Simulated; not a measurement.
# The substitutional impurity Pt_Ca in CaO (Fm-3m) at charge −1

One charge state (−1) of a substitutional impurity in CaO (Fm-3m), run in a cell of 54 host atoms with 1 Ca taken out and 1 Pt put in.

Main program and level: unnamed code; plane-wave PAW DFT, r2SCAN; relaxation and single points of a defect supercell at fixed charge in a uniform background.

### Step 1. Set-up

The cell holds 54 atoms: 26 Ca, 27 O and 1 Pt. Its edges and angles: a = 10.173 Å, b = 10.173 Å, c = 10.173 Å, α = 60.0°, β = 60.0°, γ = 60.0°. It derives from CaO (space group Fm-3m). Nearest the centre at fractional (0.667, 0.667, 0.333): Pt51 at 0.00 Å, O28 at 2.40 Å, O44 at 2.40 Å, O32 at 2.40 Å, O34 at 2.40 Å, O46 at 2.40 Å, O50 at 2.40 Å, Ca21 at 3.39 Å. The cell carries charge −1.

Coordinates:

```xyz
54
Lattice="0.0000 7.1931 7.1931 7.1931 0.0000 7.1931 7.1931 7.1931 0.0000" Properties=species:S:1:pos:R:3 pbc="T T T"
Ca    0.0000    0.0000    0.0000
O     2.3977    2.3977    2.3977
Ca    2.3977    2.3977    0.0000
O     4.7954    4.7954    2.3977
Ca    4.7954    4.7954    0.0000
O     7.1931    7.1931    2.3977
Ca    2.3977    0.0000    2.3977
O     4.7954    2.3977    4.7954
Ca    4.7954    2.3977    2.3977
O     7.1931    4.7954    4.7954
Ca    7.1931    4.7954    2.3977
O     9.5908    7.1931    4.7954
Ca    4.7954    0.0000    4.7954
O     7.1931    2.3977    7.1931
Ca    7.1931    2.3977    4.7954
O     9.5908    4.7954    7.1931
Ca    9.5908    4.7954    4.7954
O    11.9885    7.1931    7.1931
Ca    0.0000    2.3977    2.3977
O     2.3977    4.7954    4.7954
Ca    2.3977    4.7954    2.3977
O     4.7954    7.1931    4.7954
Ca    4.7954    7.1931    2.3977
O     7.1931    9.5908    4.7954
Ca    2.3977    2.3977    4.7954
O     4.7954    4.7954    7.1931
Ca    4.7954    4.7954    4.7954
O     7.1931    7.1931    7.1931
Ca    7.1931    7.1931    4.7954
O     9.5908    9.5908    7.1931
Ca    4.7954    2.3977    7.1931
O     7.1931    4.7954    9.5908
Ca    7.1931    4.7954    7.1931
O     9.5908    7.1931    9.5908
Ca    9.5908    7.1931    7.1931
O    11.9885    9.5908    9.5908
Ca    0.0000    4.7954    4.7954
O     2.3977    7.1931    7.1931
Ca    2.3977    7.1931    4.7954
O     4.7954    9.5908    7.1931
Ca    4.7954    9.5908    4.7954
O     7.1931   11.9885    7.1931
Ca    2.3977    4.7954    7.1931
O     4.7954    7.1931    9.5908
Ca    4.7954    7.1931    7.1931
O     7.1931    9.5908    9.5908
Ca    7.1931    9.5908    7.1931
O     9.5908   11.9885    9.5908
Ca    4.7954    4.7954    9.5908
O     7.1931    7.1931   11.9885
Pt    7.1931    7.1931    9.5908
O     9.5908    9.5908   11.9885
Ca    9.5908    9.5908    9.5908
O    11.9885   11.9885   11.9885
```

The host's dielectric constants go in as inputs: 3.85 for the electrons alone, 16.67 with the ions, computed on the host (DFPT, PBEsol, on the r2SCAN cell), and a cell off the functional's own equilibrium shifts the ionic part.

The cell's shortest repeat is 10.2 Å.

The total moment is held at 1 μB.

### Step 2. Relaxing the atoms, r2SCAN

Random displacements of about 0.05 Å break the site symmetry at the start, so that the relaxation can reach a distorted minimum if there is one. Forces are taken at one point at (¼, ¼, ¼). The cell holds 1 electron more than the neutral one, with a uniform background that keeps it neutral on the whole. The electron count is odd, so at least one spin is unpaired; this run locks the moment at 1 μB.

qm1_M1.relax/input.yaml reads:

```yaml
crystal:
  lattice:
    - [0.0, 2.39769239, 2.39769239]
    - [2.39769239, 0.0, 2.39769239]
    - [2.39769239, 2.39769239, 0.0]
  atoms:
    - { symbol: Ca, position: [0.0, 0.0, 0.0] }
    - { symbol: O, position: [0.5, 0.5, 0.5] }
  supercell: [3, 3, 3]
  defects: [{ substitution: { at: 50, symbol: Pt } }]
total_charge: -1
basis:
  ecutwfc: 500
  xc_grid: 2
hamiltonian:
  xc: r2scan
  pseudopotentials: { kind: paw, paw: { folder: soft_1 } }
kpoints:
  mp_grid: { grid: [1, 1, 1], shift: [0.25, 0.25, 0.25] }
magnetization:
  spin_polarized: true
  initial_magnetization: 1
  spin_locking: { lock_magnetization: hard }
scf:
  occupations: { method: fixed }
  max_iter: 100
output:
  forces: true
  charged_corrections: { epsilon: 3.85, static_epsilon: 16.67 }
relax:
  f_tol: 0.02
  max_steps: 80
  random_displacement: { amplitude: 0.05, seed: 1427 }
checkpoint:
  write: "../qm1_M1.relax.run"
  compress: false
  write_wavefunctions: true
  write_every: 100000
```

Launch:

```
$ dft run input.yaml --threads 4 --pin off --max-ram 15073MiB --backend cpu --events-out ev --progress --plain --runs-dir out
```

Numbers of over 12 decimals in the logs are rounded to 6 here.

Output:

```text
[... repeated set-up lines and file paths are left out, and long positions are rounded to six places ...]
Warning: This run holds its total moment fixed (magnetization.spin_locking.lock_magnetization: hard) and mixes its density by anderson or broyden (scf.mixing.algorithm, typed or taken by auto). [...]
Engine: dft, x86_64-unknown-linux-gnu
Pseudopotentials: kind: paw
Pseudopotential: Ca, paw, valence charge 10, recommended cutoff 500 eV (meta_gga), soft_1/Ca.paw
Pseudopotential: O, paw, valence charge 6, recommended cutoff 500 eV (meta_gga), soft_1/O.paw
Pseudopotential: Pt, paw, valence charge 18, recommended cutoff 500 eV (meta_gga), soft_1/Pt.paw
Functional definition: r2SCAN
  parameter k0 = 0.174
  parameter k1 = 0.065
  parameter a1 = 4.9479
  exchange = r2scan_x(k0 = k0, k1 = k1, a1 = a1)
  correlation = r2scan_c
Crystal: 54 atoms, lattice volume = 744.345 Å³
Basis set: ecut = 500 eV, 18883 PW (Γ), exchange–correlation on 150×150×150 points (8 copies of the dense FFT grid, shifted against one another)
Bands: 275, of which v1, the nominal top of the filled ones, is band 221 counted from 1 (220 counted from 0)
Symmetry: 1 space group operations
k-points: 1
Non-local potential: Ca, projectors of the file, l = 0: 3, l = 1: 2, l = 2: 2
Non-local potential: O, projectors of the file, l = 0: 2, l = 1: 2, l = 2: 1
Non-local potential: Pt, projectors of the file, l = 0: 3, l = 1: 2, l = 2: 2, l = 3: 1
PAW form: soft (Blöchl's): semilocal exchange-correlation on the pseudo side does not see the compensation charge
PAW frozen core: Ca, regenerated for the run's functional (the file was generated under x = pbe(κ = 0.804, μ = 0.219515), c = pbe(β = 0.066725))
PAW frozen core: O, regenerated for the run's functional (the file was generated under x = pbe(κ = 0.804, μ = 0.219515), c = pbe(β = 0.066725))
PAW frozen core: Pt, regenerated for the run's functional (the file was generated under x = pbe(κ = 0.804, μ = 0.219515), c = pbe(β = 0.066725))
PAW one-centre angular grid: Ca, 302 points (default); XC on 160 Gauss nodes
PAW one-centre angular grid: O, 302 points (default); XC on 160 Gauss nodes
PAW one-centre angular grid: Pt, 590 points (default); XC on 160 Gauss nodes
Initial density: superposition of atomic densities (chi_scale 0.1, normalization cell, long waves kept (reshape's long-wave potential 0.32 eV rms))
Starting moments: Σ|m| = 1 μB on 54 of 54 sites
Initial wavefunctions: pseudopotential atomic-orbital guess
Functional: x = r2scan, c = r2scan; τ floored in thin density (d = 2e-4 eV/Å³)
SCF iter   1: F=—  HF=-75370.169756 eV  |F-HF|=—  |Δ(HF+E_count)|=         —  Δρ=7.71e-2 (↑7.71e-2 ↓7.65e-2)  dr2=5.44e2  dr2_τ=4.13e0  dr2_m=9.80e-3  M=1.000 μB ∫|m|=1.013 μB  β_m=1.20  ethr=3.10e-3  ⟨swp⟩=7.5  Hψ=2323  notcnv=0  defer=100
preconditioner: auto → Resta (q_TF=auto, 2.500 Å⁻¹)  ε∞=3.2  [insulator: Δε(μ)=0.024 eV  Ē_g=17.825 eV  n_scr=180 (ndim 8)  ℏωp=26.6 eV  f_vac=0.000  ε∞_Penn≈3.2]
spin=Collinear: Resta preconditioning applied to the charge; magnetization (m = ρ↑ − ρ↓) channel mixes plain (no charge-response kernel on spin).
SCF iter   2: F=—  HF=-75349.812722 eV  |F-HF|=—  |Δ(HF+E_count)|=    2.04e1  Δρ=3.68e-2 (↑3.59e-2 ↓3.68e-2)  dr2=7.43e1  dr2_τ=7.52e0  dr2_m=6.67e-2  M=1.000 μB ∫|m|=1.044 μB  β_m=1.20  ethr=3.10e-3  ⟨swp⟩=4.5  Hψ=1986  notcnv=0  defer=103  κ⁻¹=1.0e0(r=1)
SCF iter   3: F=—  HF=-75340.308264 eV  |F-HF|=—  |Δ(HF+E_count)|=    9.50e0  Δρ=2.45e-2 (↑2.45e-2 ↓2.23e-2)  dr2=2.67e1  dr2_τ=3.18e-1  dr2_m=2.48e-1  M=1.000 μB ∫|m|=1.163 μB  β_m=1.20  ethr=3.10e-3  ⟨swp⟩=3.0  Hψ=1043  notcnv=0  defer=101  κ⁻¹=7.6e-3(r=2)
SCF iter   4: F=—  HF=-75337.237291 eV  |F-HF|=—  |Δ(HF+E_count)|=    3.07e0  Δρ=1.33e-2 (↑1.31e-2 ↓1.33e-2)  dr2=7.14e0  dr2_τ=7.19e-2  dr2_m=8.17e-2  M=1.000 μB ∫|m|=1.244 μB  β_m=1.20  ethr=3.10e-3  ⟨swp⟩=2.5  Hψ=1052  notcnv=0  defer=101  κ⁻¹=3.3e-3(r=3)
SCF iter   5: F=—  HF=-75337.217011 eV  |F-HF|=—  |Δ(HF+E_count)|=   2.03e-2  Δρ=7.68e-3 (↑7.61e-3 ↓7.68e-3)  dr2=1.68e0  dr2_τ=1.88e-2  dr2_m=7.72e-3  M=1.000 μB ∫|m|=1.297 μB  β_m=1.20  ethr=1.62e-3  ⟨swp⟩=2.5  Hψ=1045  notcnv=0  defer=99  κ⁻¹=4.7e-4(r=4)
SCF iter   6: F=—  HF=-75337.608424 eV  |F-HF|=—  |Δ(HF+E_count)|=   3.91e-1  Δρ=4.14e-3 (↑4.14e-3 ↓4.08e-3)  dr2=4.57e-1  dr2_τ=6.55e-3  dr2_m=1.84e-3  M=1.000 μB ∫|m|=1.334 μB  β_m=1.20  ethr=3.81e-4  ⟨swp⟩=3.0  Hψ=911  notcnv=0  defer=102  κ⁻¹=1.4e-4(r=5)
SCF iter   7: F=—  HF=-75337.684869 eV  |F-HF|=—  |Δ(HF+E_count)|=   7.64e-2  Δρ=2.10e-3 (↑1.75e-3 ↓2.10e-3)  dr2=7.11e-2  dr2_τ=1.32e-3  dr2_m=2.46e-3  M=1.000 μB ∫|m|=1.350 μB  β_m=1.20  ethr=1.04e-4  ⟨swp⟩=2.0  Hψ=902  notcnv=0  defer=103  κ⁻¹=4.3e-5(r=6)
SCF iter   8: F=—  HF=-75337.697818 eV  |F-HF|=—  |Δ(HF+E_count)|=   1.29e-2  Δρ=9.37e-4 (↑8.83e-4 ↓9.37e-4)  dr2=1.34e-2  dr2_τ=2.82e-4  dr2_m=8.09e-5  M=1.000 μB ∫|m|=1.342 μB  β_m=1.20  ethr=1.61e-5  ⟨swp⟩=2.0  Hψ=1035  notcnv=0  defer=105  κ⁻¹=5.3e-6(r=7)
SCF iter   9: F=—  HF=-75337.701575 eV  |F-HF|=—  |Δ(HF+E_count)|=   3.76e-3  Δρ=4.10e-4 (↑4.10e-4 ↓3.39e-4)  dr2=2.35e-3  dr2_τ=6.83e-5  dr2_m=1.32e-4  M=1.000 μB ∫|m|=1.337 μB  β_m=1.20  ethr=3.04e-6  ⟨swp⟩=2.0  Hψ=901  notcnv=0  defer=105  κ⁻¹=2.1e-6(r=8)
SCF iter  10: F=—  HF=-75337.704755 eV  |F-HF|=—  |Δ(HF+E_count)|=   3.18e-3  Δρ=4.25e-4 (↑1.31e-4 ↓4.25e-4)  dr2=7.60e-4  dr2_τ=4.25e-5  dr2_m=2.55e-4  M=1.000 μB ∫|m|=1.333 μB  β_m=1.20  ethr=5.32e-7  ⟨swp⟩=2.0  Hψ=901  notcnv=0  defer=105  κ⁻¹=1.3e-5(r=8)
SCF iter  11: F=—  HF=-75337.704944 eV  |F-HF|=—  |Δ(HF+E_count)|=   1.89e-4  Δρ=4.66e-4 (↑1.35e-4 ↓4.66e-4)  dr2=9.57e-4  dr2_τ=4.23e-5  dr2_m=2.63e-4  M=1.000 μB ∫|m|=1.332 μB  β_m=1.20  ethr=1.72e-7  ⟨swp⟩=2.0  Hψ=897  notcnv=0  defer=105  κ⁻¹=7.0e-7(r=8)
SCF iter  12: F=—  HF=-75337.704622 eV  |F-HF|=—  |Δ(HF+E_count)|=   3.22e-4  Δρ=4.52e-4 (↑1.28e-4 ↓4.52e-4)  dr2=8.18e-4  dr2_τ=4.58e-5  dr2_m=2.91e-4  M=1.000 μB ∫|m|=1.337 μB  β_m=1.20  ethr=1.72e-7  ⟨swp⟩=2.5  Hψ=898  notcnv=0  defer=105  κ⁻¹=6.8e-7(r=8)
SCF iter  13: F=—  HF=-75337.704649 eV  |F-HF|=—  |Δ(HF+E_count)|=   2.75e-5  Δρ=4.48e-4 (↑1.27e-4 ↓4.48e-4)  dr2=8.10e-4  dr2_τ=4.50e-5  dr2_m=2.83e-4  M=1.000 μB ∫|m|=1.336 μB  β_m=1.20  ethr=1.72e-7  ⟨swp⟩=1.0  Hψ=456  notcnv=0  defer=105  κ⁻¹=3.8e-7(r=8)
SCF iter  14: F=—  HF=-75337.704754 eV  |F-HF|=—  |Δ(HF+E_count)|=   1.05e-4  Δρ=4.18e-4 (↑1.23e-4 ↓4.18e-4)  dr2=7.02e-4  dr2_τ=3.91e-5  dr2_m=2.50e-4  M=1.000 μB ∫|m|=1.336 μB  β_m=1.20  ethr=1.72e-7  ⟨swp⟩=2.0  Hψ=897  notcnv=0  defer=105  κ⁻¹=7.4e-7(r=8)
[...]
SCF iter   5: F=—  HF=-75339.682864 eV  |F-HF|=—  |Δ(HF+E_count)|=   4.09e-5  Δρ=4.54e-5 (↑4.49e-5 ↓4.54e-5)  dr2=3.55e-5  dr2_τ=7.48e-7  dr2_m=1.71e-7  M=1.000 μB ∫|m|=1.309 μB  β_m=1.20  ethr=2.66e-8  ⟨swp⟩=2.0  Hψ=889  notcnv=0  defer=100  κ⁻¹=4.4e-4(r=4)
SCF iter   6: F=—  HF=-75339.684373 eV  |F-HF|=—  |Δ(HF+E_count)|=   1.51e-3  Δρ=2.24e-5 (↑2.24e-5 ↓1.94e-5)  dr2=7.32e-6  dr2_τ=1.87e-7  dr2_m=1.25e-7  M=1.000 μB ∫|m|=1.309 μB  β_m=1.20  ethr=8.05e-9  ⟨swp⟩=2.0  Hψ=890  notcnv=0  defer=100  κ⁻¹=1.5e-4(r=5)
SCF iter   7: F=—  HF=-75339.684376 eV  |F-HF|=—  |Δ(HF+E_count)|=   3.21e-6  Δρ=1.03e-5 (↑9.09e-6 ↓1.03e-5)  dr2=8.27e-7  dr2_τ=4.08e-8  dr2_m=4.78e-8  M=1.000 μB ∫|m|=1.309 μB  β_m=1.20  ethr=1.66e-9  ⟨swp⟩=2.0  Hψ=891  notcnv=0  defer=100  κ⁻¹=1.4e-5(r=6)
SCF iter   8: F=—  HF=-75339.684376 eV  |F-HF|=—  |Δ(HF+E_count)|=   3.52e-7  Δρ=7.29e-6 (↑6.56e-6 ↓7.29e-6)  dr2=4.18e-7  dr2_τ=1.63e-8  dr2_m=3.94e-9  M=1.000 μB ∫|m|=1.309 μB  β_m=1.20  ethr=1.88e-10  ⟨swp⟩=2.0  Hψ=891  notcnv=0  defer=100  κ⁻¹=3.4e-6(r=7)
SCF iter   9: F=—  HF=-75339.684376 eV  |F-HF|=—  |Δ(HF+E_count)|=   1.88e-7  Δρ=2.64e-6 (↑2.64e-6 ↓1.84e-6)  dr2=4.35e-8  dr2_τ=3.25e-9  dr2_m=1.08e-8  M=1.000 μB ∫|m|=1.309 μB  β_m=1.20  ethr=2.27e-11  ⟨swp⟩=2.0  Hψ=1891  notcnv=0  κ⁻¹=7.0e-7(r=8)
SCF iter  10: F=—  HF=-75339.684377 eV  |F-HF|=—  |Δ(HF+E_count)|=   7.34e-8  Δρ=1.11e-6 (↑6.15e-7 ↓1.11e-6)  dr2=7.56e-9  dr2_τ=4.18e-10  dr2_m=1.97e-9  M=1.000 μB ∫|m|=1.309 μB  β_m=1.20  ethr=9.86e-12  ⟨swp⟩=3.5  Hψ=1441  notcnv=0  κ⁻¹=4.7e-6(r=8)
SCF iter  11: F=-75339.684377 eV  HF=-75339.684377 eV  |F-HF|=1.66e-9  |Δ(HF+E_count)|=   5.92e-9  Δρ=6.15e-7 (↑4.77e-7 ↓6.15e-7)  dr2=3.55e-9  dr2_τ=1.13e-10  dr2_m=1.45e-10  M=1.000 μB ∫|m|=1.309 μB  ethr=1.71e-12  ⟨swp⟩=3.0  Hψ=1440  notcnv=0
SCF 6 converged in 11 iterations: F = -75339.684377 eV  dr2 = 3.55e-9
relax step   6: F+E_penalty+E_count = -75339.68437652 eV  Δ(F+E_penalty+E_count) = -2.582e-3 eV  max|allowed force component| = 1.126e-2 eV/Å  Δτ_max = 0.0242 Å  (11 SCF iters, accepted)
NSCF: frozen V_eff on 1 k-points
the band table was solved once a step of the walk had ended and its energy, with any forces and stress, was formed, with the checks that follow a solve (2490 applications of the Hamiltonian). They found nothing against the state; [...]
iter 1 solved again at ethr=1.00e-12 eV; its pass at ethr=3.10e-3 eV (dr2=3.57e-9 eV) is discarded
SCF iter   1: F=—  HF=-75339.684377 eV  |F-HF|=—  |Δ(HF+E_count)|=         —  Δρ=6.15e-7 (↑4.77e-7 ↓6.15e-7)  dr2=3.54e-9  dr2_τ=1.13e-10  dr2_m=1.46e-10  M=1.000 μB ∫|m|=1.309 μB  β_m=1.20  ethr=1.00e-12  ⟨swp⟩=2.0  Hψ=1960  notcnv=0
SCF iter   2: F=-75339.684377 eV  HF=-75339.684377 eV  |F-HF|=1.05e-9  |Δ(HF+E_count)|=  9.31e-10  Δρ=4.41e-7 (↑3.84e-7 ↓4.41e-7)  dr2=2.10e-9  dr2_τ=5.30e-11  dr2_m=1.92e-11  M=1.000 μB ∫|m|=1.309 μB  ethr=1.00e-12  ⟨swp⟩=2.0  Hψ=999  notcnv=0
SCF 7 converged in 2 iterations: F = -75339.684377 eV  dr2 = 2.10e-9
NSCF: frozen V_eff on 1 k-points
the band table was solved once a step of the walk had ended and its energy, with any forces and stress, was formed, with the checks that follow a solve (1757 applications of the Hamiltonian). They found nothing against the state; [...]
SCF converged after 2 iterations
Stability not checked: this state was not tested for a lower state beside it, because the mixer in use, unlike msr1, does not test its closes by its own steps (another_mixer; see scf.mixing.algorithm and scf.lower_state_search)
Magnetization: 1.0000 μB (221.0000 up, 220.0000 down)
Absolute magnetization: 1.3133 μB (∫|ρ↑−ρ↓|, with the PAW one-centre terms)
Spin contamination: 0.0237 ħ² per cell (⟨S²⟩ above its minimum at these occupations)
Per-site moments (μB) at R_I (Å): [(-0.000845757, 0.891774), (0.000549502, 0.986862), (-2.736713760180303e-5, 0.987087), [... 51 left out ...]
Free energy (F): -75339.684377 eV
Harris-Foulkes:  -75339.684377 eV  (|F-HF|=1.05e-9)
Internal energy: -75339.684377 eV  (E = F + TS)
E sigma→0 (E₀):  -75339.684377 eV
Fermi energy:    9.896933 (↑ 9.626986, ↓ 9.896933) eV
--- Per-component energies (eV) ---
  E_band       = -3227.459576
  E_kinetic    = 11878.437194
  E_local      = -25737.933795  (includes V_loc(G=0)·N_el)
  E_nonlocal   = 3935.913571
  E_hartree    = 8695.712231
  E_xc         = -5502.733712
  E_vxc        = -7822.752803  (∫ρ·V_xc dr)
  E_paw        = -36606.908885  (= ΣΔE_a)
  E_vpaw       = -3354.578218  (= ΣTr[D̂ρ^β])
  E_aug_tail   = 0.008112  (compensation charges beyond the density's cutoff)
  E_vtau       = 482.021839  (kinetic-family band-sum trace: ∫τ·v_τ [+ j·A + Jᵃ·Aᵃ] dr)
  E_ewald      = -31995.347762
  E_core_change = -6.831331  (= ΣΔE_core)
  E_smearing   = -0.000000  (= −TS)
  E_closure    = -0.000000  (closes the sum)
  E_deformation_potential = -19.322824  (in the stress; not in F)
  Σ components = -75339.684377   (vs F -75339.684377, Δ=0.00e0)
--- Forces (eV/Å), atoms counted from 1 ---
  atom   1  Ca     0.00210305     0.00144922     0.00546597
  atom   2  O     -0.00296463     0.00487631     0.00036874
  [... 25 atoms left out ...]
  atom  28  O     -0.01160333     0.00354817     0.00763432
  [... 3 atoms left out ...]
  atom  32  O     -0.00206515    -0.00786589    -0.00130938
  atom  33  Ca     0.00100452    -0.00220375    -0.00035558
  atom  34  O      0.00733211     0.00071210    -0.00044067
  atom  35  Ca     0.00452747    -0.00122476     0.00232446
  [... 8 atoms left out ...]
  atom  44  O     -0.00746503     0.00061879    -0.00253862
  atom  45  Ca    -0.00362344     0.00083547     0.00831347
  atom  46  O     -0.00080981     0.00456807    -0.00119501
  [... 3 atoms left out ...]
  atom  50  O     -0.00200144     0.00022747    -0.00329300
  atom  51  Pt    -0.00538810     0.00159070     0.00088688
  [... 3 atoms left out ...]
  max |Σ_I F_I| component: 4.31e-2 eV/Å
--- Charged-cell corrections in eV (Makov–Payne, q = -1.000 e, ε = 16.670) ---
  F (periodic)     = -75339.684377  (uncorrected; the corrections below are reported, never added to it)
  E_corr1          = +0.137647  (monopole, q²α_M/2εL)
  F Makov-Payne    = -75339.546729  (F + E_corr1; no measured alignment; for a localised charge, not one spread in a band: unchecked)
  no potential alignment in this run, which stands beside a crystal: run the host's input off dft write-host-input, and read the two finished runs by dft place-levels (neither reads a slab, a wire or a sheet, whose cell leaves a vacuum)
--- Band table (eV) ---
  k-point 0 ↑: bands = ["-89.6434", "-43.6651", "-43.6587", "-42.7075", [... 267 left out ...] "15.9544", "15.9976", "16.0153", "16.0279"]
  k-point 0 ↓: bands = ["-89.0633", "-42.7027", "-42.6990", "-42.4483", [... 267 left out ...] "15.9524", "15.9995", "16.0179", "16.0297"]
--- Relaxed structure (6 steps of the walk, 6 accepted, 0 SCFs on fresh bases) ---
  F+E_penalty+E_count = -75339.68437652 eV   max|allowed force component| = 1.126e-2 eV/Å
  atoms:
    - { symbol: Ca, position: [0.006903, 0.006961, -0.007520] }
    - { symbol: O, position: [0.166804, 0.167238, 0.166495] }
    [... 25 atoms left out ...]
    - { symbol: O, position: [0.477159, 0.477446, 0.522044] }
    [... 3 atoms left out ...]
    - { symbol: O, position: [0.498292, 0.835617, 0.163942] }
    - { symbol: Ca, position: [0.338557, 0.662325, 0.337229] }
    - { symbol: O, position: [0.498929, 0.835246, 0.500746] }
    - { symbol: Ca, position: [0.338448, 0.662188, 0.661073] }
    [... 8 atoms left out ...]
    - { symbol: O, position: [0.834926, 0.499004, 0.164440] }
    - { symbol: Ca, position: [0.662081, 0.338598, 0.337395] }
    - { symbol: O, position: [0.835613, 0.498570, 0.501287] }
    [... 3 atoms left out ...]
    - { symbol: O, position: [0.856642, 0.856672, 0.143156] }
    - { symbol: Pt, position: [0.666536, 0.667440, 0.332861] }
    [... 3 atoms left out ...]
```

Elapsed: 12 min, on 4 threads of AMD EPYC 7571, shared host; peak memory 3.3 GiB; 46 min of CPU time.

The steps of the relaxation:

| step | energy less that of the first step (eV) | largest force component (eV/Å) |
| --- | --- | --- |
| 1 | 0.0000 | 2.6473 |
| 2 | -1.6794 | 0.4921 |
| 3 | -1.9047 | 0.4785 |
| 4 | -1.9715 | 0.0787 |
| 5 | -1.9759 | 0.0375 |
| 6 | -1.9785 | 0.0113 |

The atoms that moved most (Å, from the sites as typed, ahead of the random displacement, the mean shift of all atoms taken out):

| atom | dx | dy | dz | length |
| --- | --- | --- | --- | --- |
| O28 | -0.001 | -0.002 | -0.331 | 0.331 |
| O50 | 0.001 | 0.002 | 0.331 | 0.331 |
| Ca29 | 0.000 | 0.002 | -0.095 | 0.095 |
| Ca1 | -0.001 | -0.001 | 0.095 | 0.095 |
| Ca39 | -0.070 | 0.000 | -0.001 | 0.070 |
| Ca45 | 0.070 | 0.000 | 0.000 | 0.070 |
| Ca35 | -0.070 | 0.000 | 0.000 | 0.070 |
| Ca15 | 0.000 | -0.069 | -0.002 | 0.069 |

The largest force component ends at 0.0113 eV/Å, within the tolerance of 0.02 eV/Å. The energy fell by 1.98 eV, counted from the randomly displaced start.

Neighbours of Pt51 at the end:

| atom | distance (Å) |
| --- | --- |
| O34 | 2.415 |
| O44 | 2.423 |
| O32 | 2.425 |
| O46 | 2.428 |
| O50 | 2.729 |
| O28 | 2.729 |
| Ca39 | 3.338 |
| Ca21 | 3.339 |
| Ca35 | 3.339 |
| Ca53 | 3.340 |
| Ca33 | 3.341 |
| Ca37 | 3.341 |
| Ca15 | 3.342 |
| Ca47 | 3.343 |
| Ca49 | 3.344 |
| Ca45 | 3.345 |

(Part 1 of 2 ends here.)

[Logs are printed without paths, hosts, clocks, repeated set-up lines and the standing remarks that a program may print on its own settings, such as how far it seeks lower states.]

[Hosts, paths, dates, database ids (printed as entryN), source tags and the programs' standing remarks are cut or masked in the printed files.]

[A defect's name tells the site on which it was built; relaxed atoms can leave that site.]

[For some hosts the program warned that the k-mesh of the response run may be too coarse for force constants and the static dielectric constant; such warnings are not shown here.]
